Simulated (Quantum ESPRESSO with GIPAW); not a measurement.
# Working through the 17O shielding tensor of K3NaSe2O8

A GIPAW calculation (PBEsol, plane-wave PAW, Quantum ESPRESSO with GIPAW in a patched development version; no macroscopic shape term) gives this shielding tensor, in ppm and Cartesian axes, for one O site of K3NaSe2O8 (atom 7; bound to SeNaK4; site symmetry m):

```
     54.02      -83.91       67.05
    -83.91      -42.88      -38.71
     66.19      -38.21      -66.22
```

The cell is the P-3m1 form of a database entry, atoms relaxed, static and at 0 K.

**Task.** Find the isotropic shielding, the principal values, span and skew, and the reduced anisotropy and asymmetry.

1. The isotropic value is a third of the trace: (54.02 − 42.88 − 66.22) / 3 = -18.4 ppm.

2. Line positions depend to first order on the symmetric part alone, (σ + σᵀ)/2. The antisymmetric part, at most 0.4 ppm here, drops out. Less the isotropic value, the symmetric part is

```
     72.38      -83.91       66.62
    -83.91      -24.52      -38.46
     66.62      -38.46      -47.86
```

3. For this traceless matrix D, let p = tr(D²)/6 = 5675 and q = det(D)/2 = 426834. With φ = arccos(q / p^(3/2)) / 3 = 1.03°, the eigenvalues are 2√p cos(φ + 120°·m): 150.6, -73.0 and -77.7. So σ11 = -96.0, σ22 = -91.3 and σ33 = 132.3 ppm.

4. Span Ω = σ33 − σ11 = 228.3 ppm. Skew κ = 3(σ_iso − σ22)/Ω = 0.96.

5. In the Haeberlen order, zz is the value farthest from σ_iso (132.3), yy the nearest (-91.3). The reduced anisotropy is σ_zz − σ_iso = 150.6 ppm and η = (σ_yy − σ_xx)/(σ_zz − σ_iso) = 0.03.

6. From the shielding alone, a static powder pattern of a rigid site is 228.3 ppm wide, with its peak 223.6 ppm from the most shielded edge; the quadrupolar coupling of this nucleus reshapes it and can swamp it.

Measured cost of this study's runs, whether or not they are used above (PBEsol, K3NaSe2O8, 14 atoms, k-mesh 4×4×3, cutoff 75 Ry), all on 4 MPI ranks of Arm Neoverse V1, shared host:

| program | run | wall time |
| --- | --- | --- |
| Quantum ESPRESSO's pw.x | SCF | 7.9 min |
| Quantum ESPRESSO's gipaw.x | NMR shieldings | 39 min |

Each time is that of one step. Some steps read the files of earlier runs, which need not all be listed here.

[Banner, clock, file and message-heading lines were taken out of the pw.x and gipaw.x logs.]

[Logs are printed without paths, hosts, clocks, repeated set-up lines and the standing remarks that a program may print on its own settings, such as how far it seeks lower states.]

[Hosts, paths, dates, database ids (printed as entryN), source tags and the programs' standing remarks are cut or masked in the printed files.]

[This study's Quantum ESPRESSO runs used a patched development version (8.0dev).]
